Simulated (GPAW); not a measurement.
# Quasiparticle gap of BN (R3m) in GPAW, part 2 of 2

Aim: the G0W0 gap of BN (R3m) on LDA, step by step.

GPAW 26.7.0; LDA and many-body steps on it, plane waves. Known limits of the many-body steps: not at the basis limit.

So far. Step 3 (Bands along the symmetry lines): The gap is 4.040 eV, −0.018 eV from the run before at this level. Step 4 (Empty states on the mesh, 8×8×8 mesh, 225 bands): On this mesh the gap is 4.106 eV. The earlier step found 4.058 eV, so this mesh misses an edge.

## 5. Screening and self-energy, 8×8×8 mesh, 100 bands, screening to 180 eV

G0W0 replaces the xc potential by the self-energy, built once from these orbitals. Only a window of levels is corrected, while the sums run over the empty bands that the input names.

This step: G0W0 on LDA, plane waves, PAW.

run.py reads:

```python
import json
import numpy as np
from gpaw.mpi import world
from gpaw.response.g0w0 import G0W0

gw = G0W0('full.gpw',
    filename='gw',
    kpts=[0, 22, 45, 60],
    bands=(2, 6),
    ecut=180,
    nbands=100,
    integrate_gamma='WS',
    ppa=True)
gw.calculate()
res = {mode: {k: v for k, v in r.items() if k != 'sigma_eskwn'}
       for mode, r in gw.all_results.items()}

if world.rank == 0:
    with open('result.json', 'w') as f:
        json.dump(res, f, default=lambda x: x.tolist())
```

Started as:

```console
mpirun -n 8 gpaw python run.py
```

Numbers of over 12 decimals in the logs are rounded to 6 here.

Output:

```text
Using integrator: PointIntegrator
FrequencyGridDescriptor(from 0.000+0.000j to 0.000+27.211j eV, 2 points)
Nonperiodic BCs:  [False False False]
Using integrator: PointIntegrator
FrequencyGridDescriptor(from 0.000+0.000j to 0.000+27.211j eV, 2 points)
Nonperiodic BCs:  [False False False]
  ___  _ _ _
 |   || | | |
 | | || | | |
 |__ ||_____|
 |___|

BZ k-points: Symmetries present (total): 6

  [... matrices ...]
512 k-points: 8 x 8 x 8 Monkhorst-Pack grid + [1/16,1/16,1/16]
65 k-points in the irreducible part of the Brillouin zone
       k-points in crystal coordinates                weights
   0:     0.00000000    0.00000000    0.00000000          1/512
   1:     0.12500000    0.00000000   -0.12500000          6/512
   2:     0.12500000    0.00000000    0.00000000          6/512
   3:     0.12500000    0.12500000   -0.12500000          6/512
   4:     0.12500000    0.12500000    0.00000000          6/512
   5:     0.12500000    0.12500000    0.12500000          2/512
   6:     0.25000000   -0.12500000   -0.12500000          6/512
   7:     0.25000000    0.00000000   -0.25000000          6/512
   8:     0.25000000    0.00000000   -0.12500000         12/512
   9:     0.25000000    0.00000000    0.00000000          6/512
          ...
  64:     0.50000000    0.50000000    0.50000000          1/512

Distributing spins, k-points and bands (1 x 4 x 4) over 8 processes
Number of blocks: 1

Quasi particle states:
k-points (IBZ indices): [0, 22, 45, 60]
Band range: (2, 6)
  [... matrices ...]
Computational parameters:
Plane wave cut-off: 180 eV
Number of bands: 100
Coulomb cutoff: None
Broadening: 0.1 eV

fxc modes: GW
Kernel: RPA
Using Godby-Needs plasmon-pole approximation:
  Fitting energy: i*E0, E0 = 1.000 Hartree
Summing all q:

Calculating screened Coulomb potential
No Coulomb truncation
FrequencyGridDescriptor(from 0.000+0.000j to 0.000+27.211j eV, 2 points)
Removing empty qpoint cache files...

Calculating chi0 body with:
    Ground state adapter containing:
    Number of spins: 1
    Number of kpoints: 512
    Number of irreducible kpoints: 65
    Number of completely occupied states: 4
    Number of partially occupied states: 4
    Occupied states memory: 0.565247 M / cpu

    Linear response parametrization:
    q_c: [0.0, 0.0, 0.0]
    Number of frequency points: 2
    Planewave cutoff: 180.0
    Number of bands: 100
    Number of planewaves: 103
    Broadening (eta): 1e-06
    comm.size: 8
    kncomm.size: 8
    blockcomm.size: 1

    Memory estimate of potentially large arrays:
        chi0_wGG: 0.323761 M / cpu
Integrating chi0 body.

Symmetries of q_c:
    Direct symmetries (Uq -> q): 6
    Indirect symmetries (TUq -> q): 6
In total 12 allowed symmetries.

  [... matrices ...]
65 groups of equivalent kpoints. 87.3046875% reduction.

Integral kind: response function
Integrating chi0 head and wings.

Symmetries of q_c:
    Direct symmetries (Uq -> q): 6
    Indirect symmetries (TUq -> q): 6
In total 12 allowed symmetries.

  [... matrices ...]
65 groups of equivalent kpoints. 87.3046875% reduction.

Integral kind: response function wings

Calculating chi0 body with:
    Ground state adapter containing:
    Number of spins: 1
    Number of kpoints: 512
    Number of irreducible kpoints: 65
    Number of completely occupied states: 4
    Number of partially occupied states: 4
    Occupied states memory: 0.565247 M / cpu

[... the further q-points ...]

Results:
f:      Occupation numbers
eps:     KS-eigenvalues [eV]
vxc:     KS vxc [eV]
exx:     Exact exchange [eV]
sigma:   Self-energies [eV]
dsigma:  Self-energy derivatives
Z:       Renormalization factors
qp:      QP-energies [eV]

k-point 0 (0): (0.000, 0.000, 0.000)                GW
band       f     eps     vxc     exx   sigma  dsigma       Z      qp
                                                                   GW
   2   1.000   2.299 -19.383 -23.602   3.015  -0.239   0.807   1.327
   3   1.000   2.299 -19.383 -23.602   3.015  -0.239   0.807   1.327
   4   0.000   8.429  -9.501  -4.834  -3.898  -0.174   0.852   9.084
   5   0.000  15.162 -15.520  -8.203  -5.062  -0.207   0.828  17.030

k-point 1 (22): (0.375, 0.000, -0.375)                GW
band       f     eps     vxc     exx   sigma  dsigma       Z      qp
                                                                   GW
   2   1.000  -2.945 -17.423 -23.553   4.193  -0.278   0.783  -4.461
   3   1.000   3.214 -16.699 -19.887   2.212  -0.247   0.802   2.432
   4   0.000   8.023 -11.977  -6.446  -4.254  -0.202   0.832   9.086
   5   0.000  15.783 -10.930  -4.627  -4.987  -0.208   0.828  16.872

k-point 2 (45): (0.500, 0.125, -0.125)                GW
band       f     eps     vxc     exx   sigma  dsigma       Z      qp
                                                                   GW
   2   1.000  -2.862 -17.526 -23.616   4.179  -0.276   0.784  -4.360
   3   1.000   3.573 -17.350 -20.445   2.190  -0.249   0.800   2.849
   4   0.000   8.392 -12.139  -6.308  -4.469  -0.205   0.830   9.522
   5   0.000  15.211 -10.060  -4.169  -4.723  -0.199   0.834  16.186

k-point 3 (60): (0.500, 0.500, 0.000)                GW
band       f     eps     vxc     exx   sigma  dsigma       Z      qp
                                                                   GW
   2   1.000  -0.555 -18.281 -23.421   3.661  -0.256   0.796  -1.732
   3   1.000   2.383 -15.922 -19.431   2.396  -0.248   0.801   1.491
   4   0.000   7.679 -11.559  -6.368  -4.021  -0.195   0.837   8.658
   5   0.000  13.479 -14.609  -8.137  -4.965  -0.209   0.827  14.725
```

It took 5.1 min on 8 MPI ranks of AMD EPYC 7B13 (Zen 3), shared host; peak memory 2.4 GiB.

This step gave:

```yaml
g0w0_gap_on_the_mesh: 5.809 eV
least_direct_g0w0_gap_on_the_computed_points: 6.654 eV
z_at_the_valence_top: 0.8004
z_at_the_conduction_bottom: 0.8371
starting_gap_on_the_mesh: 4.106 eV
k_of_the_valence_top: 0.5, 0.125, -0.125
k_of_the_conduction_bottom: 0.5, 0.5, 0
```

The gap on the mesh goes from 4.11 eV to 5.81 eV, a correction of +1.70 eV. The start differs from the 4.06 eV found before because the two sample other k points.

Limits: finite bands, cutoff and mesh. v1 is the top filled band, c1 the lowest empty one. Levels before and after the correction, in eV, zero at the valence-band top of each column:

```csv
,conduction bottom,valence top
Kohn-Sham,4.11,0.00
G0W0,5.81,0.00
```

```csv
,level,energy (eV)
Kohn-Sham,(0.5 0.125 -0.125) v2,-6.434
Kohn-Sham,(0.5 0.125 -0.125) v1,0.000
Kohn-Sham,(0.5 0.125 -0.125) c1,4.819
Kohn-Sham,(0.5 0.125 -0.125) c2,11.639
Kohn-Sham,(0.5 0.5 0) v2,-4.128
Kohn-Sham,(0.5 0.5 0) v1,-1.189
Kohn-Sham,(0.5 0.5 0) c1,4.106
Kohn-Sham,(0.5 0.5 0) c2,9.906
G0W0,(0.5 0.125 -0.125) v2,-7.209
G0W0,(0.5 0.125 -0.125) v1,0.000
G0W0,(0.5 0.125 -0.125) c1,6.672
G0W0,(0.5 0.125 -0.125) c2,13.336
G0W0,(0.5 0.5 0) v2,-4.582
G0W0,(0.5 0.5 0) v1,-1.358
G0W0,(0.5 0.5 0) c1,5.809
G0W0,(0.5 0.5 0) c2,11.876
```

## 6. Where the time went

Times are wall times on 8 MPI ranks of AMD EPYC 7B13 (Zen 3), shared host, good to a factor of about two.

```csv
step,time,share,memory (GiB)
ground state,6.3 s,2 %,1.2
bands along the symmetry lines,4.7 s,1 %,1.3
empty states on the mesh,8.3 s,3 %,1.6
screening and self-energy,5.1 min,94 %,2.4
```

## 7. Summary of results

| Item | Value |
| --- | --- |
| LDA gap | 4.04 eV, indirect |
| G0W0 gap on the mesh | 5.81 eV |
| G0W0 gap over the zone (rigid shift) | 5.74 eV |
| GW settings | 8×8×8 mesh, 100 bands, screening to 180 eV, Godby-Needs plasmon pole |
| known limits | not at the basis limit |

In words: G0W0 moves the gap on the mesh from 4.11 eV to 5.81 eV (+1.70 eV), with Z of 0.80 and 0.84 at the edges. The mesh misses the band edges by 0.07 eV in all; a rigid shift gives 5.74 eV for the zone. The dearest step here is «screening and self-energy». Bands and cutoff are finite, so the gap is not at the basis limit. The miss can reach some tenths of an eV and take either sign; the mesh is an error of its own. These stock PAW sets were not made for GW. A denser mesh or path gives a starting gap of 4.04 eV: the GW mesh misses a band edge, so its gaps are not the fundamental one.

[Paths, hosts, dates, memory and timing lines, banners, echoed tables and standing remarks are left out of the program output.]

[Logs are printed without paths, hosts, clocks, repeated set-up lines and the standing remarks that a program may print on its own settings, such as how far it seeks lower states.]

[Runs of the session that timed out or met a known fault of the program may be left out.]

[Hosts, paths, dates, database ids (printed as entryN), source tags and the programs' standing remarks are cut or masked in the printed files.]
